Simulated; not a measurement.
**Monolayer H-WTe2: surface electronic structure**

Wanted: the bands by layer, the work function or ionisation potential, and valence spectra of monolayer H-WTe2.

Method: DFT, PBEsol, plane-wave PAW, default files, scalar-relativistic, in the first sound run; inputs show where later runs differ.

### Step 1. The structure

The cell holds 3 atoms: 2 Te and 1 W. Cell: a = 3.562 Å, b = 3.562 Å, c = 18.588 Å, α = 90.0°, β = 90.0°, γ = 120.0°. It derives from Te2W. How the cell was made: sheets cut from a layered crystal; 1 sheet. Regions: L1, 1 atom (1 Te); L2, 1 atom (1 W); L3, 1 atom (1 Te). Vacuum lies along c.

### Step 2. Relaxing the atoms

Levels and vacuum steps follow bond lengths, so the atoms are relaxed first. A dispersion term is on.

input.yaml reads:

```yaml
crystal:
  lattice:
    - [3.561546648, 0.0, 0.0]
    - [-1.780773324, 3.084389874, 0.0]
    - [0.0, 0.0, 18.5875381153]
  atoms:
    - { symbol: Te, position: [0.666666667, 0.333333333, 0.596503854] }
    - { symbol: W, position: [0.333333333, 0.666666667, 0.5] }
    - { symbol: Te, position: [0.666666667, 0.333333333, 0.403496146] }
kpoints:
  mp_grid: { grid: [6, 6, 1] }
scf:
  occupations: { method: fermi_dirac, width: 0.02 }
  n_extra_bands: 8
hamiltonian:
  xc: pbesol
  pseudopotentials: { kind: paw }
  dispersion: d3bj
output:
  forces: true
  write_potential: true
  volumetric_format: []
relax:
  f_tol: 0.03
  max_steps: 45
  cell: { fix: [c, alpha, beta] }
```

Launch:

```console
> dft run input.yaml --threads 2 --pin off --max-ram 4096MiB --backend cpu --events-out ev --progress --plain --runs-dir out
```

Numbers of over 12 decimals in the logs are rounded to 6 here.

Log:

```text
scf.n_extra_bands = 8 over 23 filled bands (N_el = 46.0): the run solves 31 bands
Engine: dft, x86_64-unknown-linux-gnu
Pseudopotentials: kind: paw
Pseudopotential: Te, paw, valence charge 16, recommended cutoff 420 eV (normal), Te.paw
Pseudopotential: W, paw, valence charge 14, recommended cutoff 420 eV (normal), W.paw
Functional definition: PBEsol
  exchange = pbesol_x
  correlation = pbesol_c
Crystal: 3 atoms, lattice volume = 204.188 Å³
Basis set: ecut = 420 eV, 3945 PW (Γ), exchange–correlation on 48×48×250 points (8 copies of the dense FFT grid, shifted against one another)
Bands: 31, of which v1, the nominal top of the filled ones, is band 23 counted from 1 (22 counted from 0)
Symmetry: 12 space group operations
Space group: P-6m2 (ITA 187), of the structure as read, at distance tolerance 5.9e-5 Å
k-points: 7 of 36 (time reversal used)
Non-local potential: Te, projectors of the file, l = 0: 2, l = 1: 2, l = 2: 2, l = 3: 2
Non-local potential: W, projectors of the file, l = 0: 3, l = 1: 2, l = 2: 2, l = 3: 1
PAW form: soft (Blöchl's): semilocal exchange-correlation on the pseudo side does not see the compensation charge
PAW frozen core: Te, regenerated for the run's functional, and the local potential with it (the file was generated under x = pbe(κ = 0.804, μ = 0.219515), c = pbe(β = 0.066725))
PAW frozen core: W, regenerated for the run's functional, and the local potential with it (the file was generated under x = pbe(κ = 0.804, μ = 0.219515), c = pbe(β = 0.066725))
PAW one-centre angular grid: Te, 590 points (default); XC on 64 Gauss nodes
PAW one-centre angular grid: W, 590 points (default); XC on 64 Gauss nodes
Initial density: superposition of atomic densities (neutral atoms: chi_scale 0, normalization atom), corrected by the library's trained network
Initial wavefunctions: pseudopotential atomic-orbital guess
Functional: x = pbesol(κ = 0.804, μ = 0.123457), c = pbesol(β = 0.046)
SCF iter   1: F=—  HF=-24060.765960 eV  |F-HF|=—  |Δ(HF+E_count)|=         —  Δρ=3.05e-3  dr2=1.31e-2  ethr=1.77e-3  ⟨swp⟩=9.9  Hψ=1132  notcnv=0
preconditioner: auto → Resta (q_TF=auto, 2.128 Å⁻¹)  ε∞=2.6  [insulator: Δε(μ)=1.026 eV  Ē_g=8.801 eV  σ=0.020 eV  W_gap=1.00  n_scr=30 (ndim 8)  ℏωp=11.0 eV  f_vac=0.605  D(μ)=0.00/eV (n_scr^D=0)  ε∞_Penn≈2.6  vacuum switching on, ρ_ref=5.6e-3 e/Å³]
SCF iter   2: F=—  HF=-24060.768203 eV  |F-HF|=—  |Δ(HF+E_count)|=   2.24e-3  Δρ=1.63e-3  dr2=4.43e-3  ethr=2.84e-5  ⟨swp⟩=3.0  Hψ=474  notcnv=0  defer=17
SCF iter   3: F=—  HF=-24060.769991 eV  |F-HF|=—  |Δ(HF+E_count)|=   1.79e-3  Δρ=9.04e-4  dr2=3.79e-3  ethr=9.63e-6  ⟨swp⟩=2.3  Hψ=294  notcnv=0  defer=17
SCF iter   4: F=—  HF=-24060.770060 eV  |F-HF|=—  |Δ(HF+E_count)|=   6.92e-5  Δρ=1.59e-4  dr2=1.00e-4  ethr=8.24e-6  ⟨swp⟩=2.4  Hψ=283  notcnv=0  defer=17
SCF iter   5: F=—  HF=-24060.770092 eV  |F-HF|=—  |Δ(HF+E_count)|=   3.25e-5  Δρ=4.65e-5  dr2=7.09e-6  ethr=2.17e-7  ⟨swp⟩=2.0  Hψ=279  notcnv=0  defer=17
SCF iter   6: F=—  HF=-24060.770097 eV  |F-HF|=—  |Δ(HF+E_count)|=   4.94e-6  Δρ=1.69e-5  dr2=1.05e-6  ethr=1.54e-8  ⟨swp⟩=2.0  Hψ=266  notcnv=0  defer=17
SCF iter   7: F=-24060.770099 eV  HF=-24060.770099 eV  |F-HF|=8.97e-9  |Δ(HF+E_count)|=   1.14e-6  Δρ=2.90e-6  dr2=2.59e-8  ethr=2.17e-10  ⟨swp⟩=9.1  Hψ=1545  notcnv=0
SCF 1 converged in 7 iterations: F = -24060.770099 eV  dr2 = 2.59e-8
  greatest PAW one-centre occupation: 1.000 electrons in one spin orbital (limit 2), on the W atom at site 1 (counted from 0), in its partial waves of l = 0
relax step   1: F+E_penalty+E_count = -24060.77009854 eV  Δ(F+E_penalty+E_count) = +0.000e0 eV  max|allowed force component| = 2.141e-1 eV/Å  Δτ_max = 0.0000 Å  P = -1.572 GPa  Ω = 204.188 Å³  fix = [c, alpha, beta]  reactions: c -0.617 GPa  (7 SCF iters, dr2 threshold 1.00e-7 eV, accepted)
Crystal: 3 atoms, lattice volume = 184.799 Å³
Basis set: ecut = 420 eV, 3663 PW (Γ), exchange–correlation on 48×48×250 points (8 copies of the dense FFT grid, shifted against one another)
Initial density: handed on by an earlier stage of this run
Initial wavefunctions: those handed on with the density
iter 1 solved again at ethr=5.13e-4 eV; its pass at ethr=3.10e-3 eV (dr2=2.36e-1 eV) is discarded
SCF iter   1: F=—  HF=-24060.843458 eV  |F-HF|=—  |Δ(HF+E_count)|=         —  Δρ=4.72e-3  dr2=2.36e-1  ethr=5.13e-4  ⟨swp⟩=1.9  Hψ=1315  notcnv=0
preconditioner: auto → Resta (q_TF=auto, 2.164 Å⁻¹)  ε∞=2.6  [insulator: Δε(μ)=1.402 eV  Ē_g=9.258 eV  σ=0.020 eV  W_gap=1.00  n_scr=18 (ndim 8)  ℏωp=11.6 eV  f_vac=0.598  D(μ)=0.00/eV (n_scr^D=0)  ε∞_Penn≈2.6  vacuum switching on, ρ_ref=6.2e-3 e/Å³]
SCF iter   2: F=—  HF=-24060.839850 eV  |F-HF|=—  |Δ(HF+E_count)|=   3.61e-3  Δρ=5.35e-3  dr2=2.04e-1  ethr=5.13e-4  ⟨swp⟩=3.3  Hψ=366  notcnv=0
SCF iter   3: F=—  HF=-24060.813607 eV  |F-HF|=—  |Δ(HF+E_count)|=   2.62e-2  Δρ=1.05e-3  dr2=2.04e-3  ethr=4.44e-4  ⟨swp⟩=2.9  Hψ=314  notcnv=0  defer=17
SCF iter   4: F=—  HF=-24060.813173 eV  |F-HF|=—  |Δ(HF+E_count)|=   4.34e-4  Δρ=2.36e-4  dr2=1.40e-4  ethr=4.44e-6  ⟨swp⟩=3.1  Hψ=326  notcnv=0  defer=18
SCF iter   5: F=—  HF=-24060.813163 eV  |F-HF|=—  |Δ(HF+E_count)|=   1.03e-5  Δρ=6.62e-5  dr2=1.23e-5  ethr=3.05e-7  ⟨swp⟩=2.0  Hψ=249  notcnv=0  defer=18
SCF iter   6: F=—  HF=-24060.813169 eV  |F-HF|=—  |Δ(HF+E_count)|=   5.69e-6  Δρ=1.55e-5  dr2=8.59e-7  ethr=2.68e-8  ⟨swp⟩=2.0  Hψ=252  notcnv=0  defer=18
SCF iter   7: F=-24060.813170 eV  HF=-24060.813170 eV  |F-HF|=9.09e-9  |Δ(HF+E_count)|=   7.49e-7  Δρ=3.79e-6  dr2=6.75e-8  ethr=6.52e-10  ⟨swp⟩=11.7  Hψ=1465  notcnv=0
SCF 2 converged in 7 iterations: F = -24060.813170 eV  dr2 = 6.75e-8
relax step   2: F+E_penalty+E_count = -24060.81316959 eV  Δ(F+E_penalty+E_count) = -4.307e-2 eV  max|allowed force component| = 4.265e-1 eV/Å  Δτ_max = 0.0294 Å  P = +1.638 GPa  Ω = 184.799 Å³  energy of the carried Pulay correction = +1.637e-3 eV  fix = [c, alpha, beta]  reactions: c +1.331 GPa  (7 SCF iters, dr2 threshold 3.00e-7 eV, accepted)
Crystal: 3 atoms, lattice volume = 191.936 Å³
Basis set: ecut = 420 eV, 3735 PW (Γ), exchange–correlation on 48×48×250 points (8 copies of the dense FFT grid, shifted against one another)
iter 1 solved again at ethr=1.32e-4 eV; its pass at ethr=3.10e-3 eV (dr2=6.08e-2 eV) is discarded
SCF iter   1: F=—  HF=-24060.855438 eV  |F-HF|=—  |Δ(HF+E_count)|=         —  Δρ=2.55e-3  dr2=6.06e-2  ethr=1.32e-4  ⟨swp⟩=2.4  Hψ=1255  notcnv=0
preconditioner: auto → Resta (q_TF=auto, 2.150 Å⁻¹)  ε∞=2.6  [insulator: Δε(μ)=1.247 eV  Ē_g=8.977 eV  σ=0.020 eV  W_gap=1.00  n_scr=30 (ndim 8)  ℏωp=11.4 eV  f_vac=0.599  D(μ)=0.00/eV (n_scr^D=0)  ε∞_Penn≈2.6  vacuum switching on, ρ_ref=5.8e-3 e/Å³]
SCF iter   2: F=—  HF=-24060.855442 eV  |F-HF|=—  |Δ(HF+E_count)|=   3.68e-6  Δρ=2.76e-3  dr2=5.96e-2  ethr=1.32e-4  ⟨swp⟩=3.1  Hψ=370  notcnv=0
SCF iter   3: F=—  HF=-24060.848022 eV  |F-HF|=—  |Δ(HF+E_count)|=   7.42e-3  Δρ=4.12e-4  dr2=3.18e-4  ethr=1.29e-4  ⟨swp⟩=2.6  Hψ=297  notcnv=0  defer=2
SCF iter   4: F=—  HF=-24060.847957 eV  |F-HF|=—  |Δ(HF+E_count)|=   6.48e-5  Δρ=7.95e-5  dr2=1.18e-5  ethr=6.92e-7  ⟨swp⟩=3.4  Hψ=426  notcnv=0  defer=3
SCF iter   5: F=—  HF=-24060.847945 eV  |F-HF|=—  |Δ(HF+E_count)|=   1.21e-5  Δρ=2.98e-5  dr2=1.87e-6  ethr=2.57e-8  ⟨swp⟩=2.1  Hψ=273  notcnv=0  defer=3
SCF iter   6: F=-24060.847946 eV  HF=-24060.847946 eV  |F-HF|=7.40e-9  |Δ(HF+E_count)|=   4.30e-7  Δρ=6.15e-6  dr2=1.04e-7  ethr=6.52e-10  ⟨swp⟩=11.6  Hψ=1462  notcnv=0
SCF 3 converged in 6 iterations: F = -24060.847946 eV  dr2 = 1.04e-7
relax step   3: F+E_penalty+E_count = -24060.84794573 eV  Δ(F+E_penalty+E_count) = -3.478e-2 eV  max|allowed force component| = 1.525e-1 eV/Å  Δτ_max = 0.0096 Å  P = -0.321 GPa  Ω = 191.936 Å³  energy of the carried Pulay correction = +1.015e-3 eV  fix = [c, alpha, beta]  reactions: c -0.483 GPa  (6 SCF iters, dr2 threshold 3.00e-7 eV, accepted)
[...]
relax step   4: F+E_penalty+E_count = -24060.84952886 eV  Δ(F+E_penalty+E_count) = -1.583e-3 eV  max|allowed force component| = 1.192e-2 eV/Å  Δτ_max = 0.0103 Å  P = -0.007 GPa  Ω = 191.787 Å³  energy of the carried Pulay correction = +1.028e-3 eV  fix = [c, alpha, beta]  reactions: c +0.020 GPa  (5 SCF iters, dr2 threshold 3.00e-7 eV, accepted)
Initial wavefunctions: pseudopotential atomic-orbital guess (no wavefunctions were taken with the density)
iter 1 solved again at ethr=5.20e-7 eV; its pass at ethr=3.10e-3 eV (dr2=2.39e-4 eV) is discarded
SCF iter   1: F=—  HF=-24060.848607 eV  |F-HF|=—  |Δ(HF+E_count)|=         —  Δρ=5.45e-5  dr2=8.83e-7  ethr=5.20e-7  ⟨swp⟩=4.1  Hψ=1800  notcnv=0
preconditioner: auto → Resta (q_TF=auto, 2.151 Å⁻¹)  ε∞=2.6  [insulator: Δε(μ)=1.319 eV  Ē_g=9.022 eV  σ=0.020 eV  W_gap=1.00  n_scr=30 (ndim 8)  ℏωp=11.4 eV  f_vac=0.600  D(μ)=0.00/eV (n_scr^D=0)  ε∞_Penn≈2.6  vacuum switching on, ρ_ref=5.9e-3 e/Å³]
SCF iter   2: F=—  HF=-24060.848526 eV  |F-HF|=—  |Δ(HF+E_count)|=   8.05e-5  Δρ=2.75e-5  dr2=2.53e-7  ethr=1.92e-9  ⟨swp⟩=2.9  Hψ=404  notcnv=0
SCF iter   3: F=—  HF=-24060.848526 eV  |F-HF|=—  |Δ(HF+E_count)|=   1.58e-7  Δρ=6.18e-6  dr2=1.49e-7  ethr=5.49e-10  ⟨swp⟩=2.0  Hψ=377  notcnv=0
SCF iter   4: F=—  HF=-24060.848526 eV  |F-HF|=—  |Δ(HF+E_count)|=   7.14e-9  Δρ=3.11e-6  dr2=4.00e-8  ethr=3.24e-10  ⟨swp⟩=2.0  Hψ=250  notcnv=0
SCF iter   5: F=—  HF=-24060.848526 eV  |F-HF|=—  |Δ(HF+E_count)|=  4.84e-10  Δρ=9.45e-7  dr2=3.08e-9  ethr=8.71e-11  ⟨swp⟩=1.9  Hψ=239  notcnv=0
SCF iter   6: F=—  HF=-24060.848526 eV  |F-HF|=—  |Δ(HF+E_count)|=   1.24e-9  Δρ=2.17e-7  dr2=2.27e-10  ethr=6.70e-12  ⟨swp⟩=2.0  Hψ=274  notcnv=0
SCF iter   7: F=-24060.848526 eV  HF=-24060.848526 eV  |F-HF|=1.09e-11  |Δ(HF+E_count)|=  4.37e-11  Δρ=4.14e-8  dr2=6.80e-12  ethr=1.00e-12  ⟨swp⟩=7.7  Hψ=1258  notcnv=0
SCF 5 converged in 7 iterations: F = -24060.848526 eV  dr2 = 6.80e-12
relax step   5: F+E_penalty+E_count = -24060.84852623 eV  Δ(F+E_penalty+E_count) = +1.003e-3 eV  max|allowed force component| = 1.208e-2 eV/Å  Δτ_max = 0.0000 Å  P = -0.008 GPa  Ω = 191.787 Å³  fix = [c, alpha, beta]  reactions: c +0.021 GPa  stress off target by 2.23e-2 GPa on what of the cell is left free  SCF on the basis re-selected at this cell (its energy is not comparable with the rows above)  (7 SCF iters)
basis re-selected at this cell: Δ(F+E_penalty+E_count) = +1.003e-3 eV, ΔP = -0.001 GPa vs the last step (what re-selecting the basis moved, of the pressure what is left beyond the Pulay correction that the steps carried, after the strain that the cell walked since its last selection, with what the two solves' SCF thresholds leave and, on support functions, any second-order correction that the steps lacked; it is no m [...]
WARN: The output density's exchange-correlation potential varies sharply where the density is thin. Do not read a vacuum level from v_tot or v_xc, or from such a field of the output density. On a cell that repeats whose density bears no net charge and no dipole along the vacuum's axis use v_es (v_loc + v_h of the components); under efield.dipole_correction with no amplitude use v_es + v_field, which holds any externa [...]
SCF converged after 7 iterations
Free energy (F): -24060.848526 eV
Harris-Foulkes:  -24060.848526 eV  (|F-HF|=1.09e-11)
Internal energy: -24060.848526 eV  (E = F + TS)
E sigma→0 (E₀):  -24060.848526 eV
Fermi energy:    2.737261 eV
--- Per-component energies (eV) ---
  E_band       = -1093.611771
  E_kinetic    = 816.462684
  E_local      = -31074.777670  (includes V_loc(G=0)·N_el)
  E_nonlocal   = -610.702637
  E_hartree    = 15557.072784
  E_xc         = -513.352844
  E_vxc        = -448.846490  (∫ρ·V_xc dr)
  E_paw        = -17606.999927  (= ΣΔE_a)
  E_vpaw       = -889.892912  (= ΣTr[D̂ρ^β])
  E_aug_tail   = -0.000437  (compensation charges beyond the density's cutoff)
  E_ewald      = 9371.562509
  E_disp       = -1.084411  (pairwise vdW)
  E_core_change = 0.971423  (= ΣΔE_core)
  E_smearing   = -0.000000  (= −TS)
  E_closure    = 0.000000  (closes the sum)
  Σ components = -24060.848526   (vs F -24060.848526, Δ=0.00e0)
--- Forces (eV/Å), atoms counted from 1 ---
  atom   1  Te     0.00000000    -0.00000000     0.01208412
  atom   2  W      0.00000000     0.00000000     0.00000000
  atom   3  Te     0.00000000    -0.00000000    -0.01208412
  max |Σ_I F_I| component: 9.25e-18 eV/Å
--- Stress (GPa, compression-positive) ---
       -0.022296       0.000000       0.000000
        0.000000      -0.022296       0.000000
        0.000000       0.000000       0.020524
  P = ⅓ Tr σ = -0.0080 GPa (-0.080 kbar)
--- Band table (eV; the first three rows and the last of 7) ---
  k-point 0: bands = [... 19 lower, 0.3678, 1.3311, 1.3311, 1.3380, 5.5033, 5.5033, 5.7906, 5.7906, ... 4 higher]
  k-point 1: bands = [... 19 lower, 0.7271, 0.7932, 1.0529, 1.3003, 4.1591, 4.6091, 5.0518, 5.8655, ... 4 higher]
  k-point 2: bands = [... 19 lower, -0.0175, 0.2822, 0.8134, 1.4735, 3.7192, 4.2172, 5.0487, 6.2047, ... 4 higher]
  k-point 6: bands = [... 19 lower, -1.3223, -1.1180, 0.0939, 2.0895, 3.4395, 4.0572, 5.1896, 6.2836, ... 4 higher]
--- Relaxed structure (4 steps of the walk, 4 accepted, 1 SCFs on fresh bases) ---
  F+E_penalty+E_count = -24060.84852623 eV   max|allowed force component| = 1.208e-2 eV/Å   (the final SCF, on the basis selected at the relaxed cell)
  cell:  # Å, volume = 191.7871 Å³
    - [3.451704, 0, 0.0]
    - [-1.725852, 2.989263, 0.0]
    - [0.0, 0.0, 18.5875381153]
  atoms:
    - { symbol: Te, position: [0.666667, 0.333333, 0.598046] }
    - { symbol: W, position: [0.333333, 0.666667, 0.5] }
    - { symbol: Te, position: [0.666667, 0.333333, 0.401954] }
```

Wall time 21 s (2 threads of AMD EPYC 7571, shared host); peak memory 0.5 GiB.

Relaxation path:

| step | energy less that of the first step (eV) | largest force component (eV/Å) | pressure (GPa) | volume (Å³) |
| --- | --- | --- | --- | --- |
| 1 | 0.0000 | 0.2141 | -1.57 | 204.19 |
| 2 | -0.0431 | 0.4265 | 1.64 | 184.80 |
| 3 | -0.0778 | 0.1525 | -0.32 | 191.94 |
| 4 | -0.0794 | 0.0119 | -0.01 | 191.79 |
| 5* | -0.0784 | 0.0121 | -0.01 | 191.79 |

Relaxation steps marked * repeat the geometry before them on a plane-wave basis chosen anew for their cell, so energy and pressure can jump there.

The run keeps the 12 symmetry operations that it works with, so distortions that break them were not tested.

| cell as run | before | after | change |
| --- | --- | --- | --- |
| a (Å) | 3.562 | 3.452 | -3.1 % |
| b (Å) | 3.562 | 3.452 | -3.1 % |

The atoms that moved most (Å, along periodic axes as changes of fractional coordinates times the final cell, across vacuum about the mean position):

| atom | dx | dy | dz | length |
| --- | --- | --- | --- | --- |
| Te3 | 0.000 | 0.000 | -0.029 | 0.029 |
| Te1 | 0.000 | 0.000 | 0.029 | 0.029 |

Final coordinates:

```xyz
3
Lattice="3.4517 0.0000 0.0000 -1.7259 2.9893 0.0000 0.0000 0.0000 18.5875" Properties=species:S:1:pos:R:3
Te    1.7259    0.9964   11.1162
W     0.0000    1.9928    9.2938
Te    1.7259    0.9964    7.4713
```

A gap read on the k-mesh alone can miss the band edges.

Numbers from this step:

```
free energy                                                         : -24060.8485 eV
Fermi energy                                                        : 2.737 eV
symmetry operations                                                 : 12
pressure                                                            : -0.008023 GPa
gap on the k-mesh                                                   : 1.319 eV
ionisation potential, upper face                                    : 4.715 eV
upper vacuum level less the lowest empty level (Kohn–Sham affinity) : 3.396 eV
ionisation potential, lower face                                    : 4.715 eV
```

The relaxation ends with a largest force component of 0.012 eV/Å.

### Step 3. Bands by layer

The main run: bands along the zone's path, the projected DOS and the planar potential.

input.yaml reads:

```yaml
crystal:
  lattice:
    - [3.4517035792, 0.0, 0.0]
    - [-1.7258517896, 2.9892629859, 0.0]
    - [0.0, 0.0, 18.5875381153]
  atoms:
    - { symbol: Te, position: [0.6666666667, 0.3333333333, 0.5980455141] }
    - { symbol: W, position: [0.3333333333, 0.6666666667, 0.5] }
    - { symbol: Te, position: [0.6666666667, 0.3333333333, 0.4019544859] }
kpoints:
  mp_grid: { grid: [12, 12, 1] }
scf:
  occupations: { method: fermi_dirac, width: 0.02 }
  n_extra_bands: 8
hamiltonian:
  xc: pbesol
  pseudopotentials: { kind: paw }
output:
  forces: true
  write_potential: true
  volumetric_format: []
  efg: { contact_densities: true }
  dos:
    projected: true
    de: 0.05
    e_range: [-30, 12]
    method: { smearing: { sigma: 0.12, scheme: gaussian } }
  eigenstates:
    kpoints:
      - [0.33333333, 0.33333333, 0.0]
      - [0.31666667, 0.31666667, 0.0]
      - [0.3, 0.3, 0.0]
      - [0.28333333, 0.28333333, 0.0]
      - [0.26666667, 0.26666667, 0.0]
      - [0.25, 0.25, 0.0]
      # [... 40 more points ...]
      - [0.36666667, 0.26666667, 0.0]
      - [0.35, 0.3, 0.0]
    e_range: [-8.0, 6.0]
    unfold:
      supercell_matrix: [[1, 0, 0], [0, 1, 0], [0, 0, 1]]
      layers:
        axis: 3
        edges: [0.188298, 0.427622, 0.451748, 0.548252, 0.572378, 0.811702]
```

Log:

```text
[...]
Te, W: output.efg is read without spin–orbit coupling, which moves field gradients at and beside such atoms by some per cent and up to a factor of two; PAW files take it under magnetization.noncollinear and magnetization.spin_orbit
[...]
Crystal: 3 atoms, lattice volume = 191.787 Å³
Basis set: ecut = 420 eV, 3735 PW (Γ), exchange–correlation on 48×48×250 points (8 copies of the dense FFT grid, shifted against one another)
Bands: 31, of which v1, the nominal top of the filled ones, is band 23 counted from 1 (22 counted from 0)
Symmetry: 12 space group operations
[...]
k-points: 19 of 144 (time reversal used)
[...]
SCF iter   1: F=—  HF=-24059.765218 eV  |F-HF|=—  |Δ(HF+E_count)|=         —  Δρ=3.23e-3  dr2=1.57e-2  ethr=1.77e-3  ⟨swp⟩=10.3  Hψ=3202  notcnv=0
[...]
SCF iter   7: F=-24059.767699 eV  HF=-24059.767699 eV  |F-HF|=3.37e-8  |Δ(HF+E_count)|=   1.05e-6  Δρ=4.07e-6  dr2=3.41e-8  ethr=2.17e-10  ⟨swp⟩=17.9  Hψ=4897  notcnv=0
SCF 1 converged in 7 iterations: F = -24059.767699 eV  dr2 = 3.41e-8
[...]
NSCF: frozen V_eff on 48 k-points
[...]
SCF converged after 7 iterations
Free energy (F): -24059.767699 eV
[...]
Internal energy: -24059.767699 eV  (E = F + TS)
E sigma→0 (E₀):  -24059.767699 eV
Fermi energy:    2.731204 eV
[...]
--- Forces (eV/Å), atoms counted from 1 ---
  atom   1  Te    -0.00000000    -0.00000000     0.09760322
  atom   2  W      0.00000000     0.00000000     0.00000000
  atom   3  Te    -0.00000000    -0.00000000    -0.09760322
  max |Σ_I F_I| component: 5.55e-17 eV/Å
--- PAW observables at the nuclei: V_zz in 10²¹ V/m², potentials from the cell's mean, atoms counted from 1 ---
  atom   1  Te V_zz =   -17.239232   η = 0.0000   by run symmetry: allowed
            electrostatic potential = -8640.437418 V   contact ρ = 1466653.776398 e/Å³
  atom   2  W  V_zz =   -16.537653   η = 0.0000   by run symmetry: allowed
            electrostatic potential = -14795.911785 V   contact ρ = 8810825.095380 e/Å³
  atom   3  Te V_zz =   -17.239232   η = 0.0000   by run symmetry: allowed
            electrostatic potential = -8640.437418 V   contact ρ = 1466653.776398 e/Å³
--- Band table (eV; the first three rows and the last of 19) ---
  k-point 0: bands = [... 19 lower, 0.3652, 1.3303, 1.3303, 1.3377, 5.5031, 5.5031, 5.7898, 5.7898, ... 4 higher]
  k-point 1: bands = [... 19 lower, 0.4597, 1.1723, 1.3016, 1.3465, 5.0969, 5.1029, 5.5596, 5.6190, ... 4 higher]
  k-point 2: bands = [... 19 lower, 0.7247, 0.7925, 1.0527, 1.2997, 4.1578, 4.6085, 5.0507, 5.8652, ... 4 higher]
  k-point 18: bands = [... 19 lower, -1.3220, -1.1190, 0.0933, 2.0866, 3.4381, 4.0566, 5.1867, 6.2834, ... 4 higher]
```

Wall time 41 s (2 threads); peak memory 0.62 GiB; 80 s of CPU time.

The column dr2 measures how far the density is from self-consistency, as an energy; F and HF (Harris–Foulkes) agree once it is small.

This step gave:

```yaml
free_energy: -24059.7677 eV
fermi_energy: 2.731 eV
gap_on_the_k_mesh: 1.320 eV
zero_of_energy: valence-band maximum
share_of_occupied_states_in_no_projected_shell: 0.0136 of the occupied states in the window
ionisation_potential_upper_face: 4.718 eV
upper_vacuum_level_less_the_lowest_empty_level_kohn_sham_affinity: 3.466 eV
ionisation_potential_lower_face: 4.718 eV
gap_on_the_path: 1.252 eV
```

(Continued in part 2 of 3.)

[Logs are printed without paths, hosts, clocks, repeated set-up lines and the standing remarks that a program may print on its own settings, such as how far it seeks lower states.]

[Hosts, paths, dates, database ids (printed as entryN), source tags and the programs' standing remarks are cut or masked in the printed files.]

[Maps of the electrostatic potential energy from the program leave out the sawtooth potential of an applied field or a dipole correction, so their vacuum need not be flat; work functions include it.]
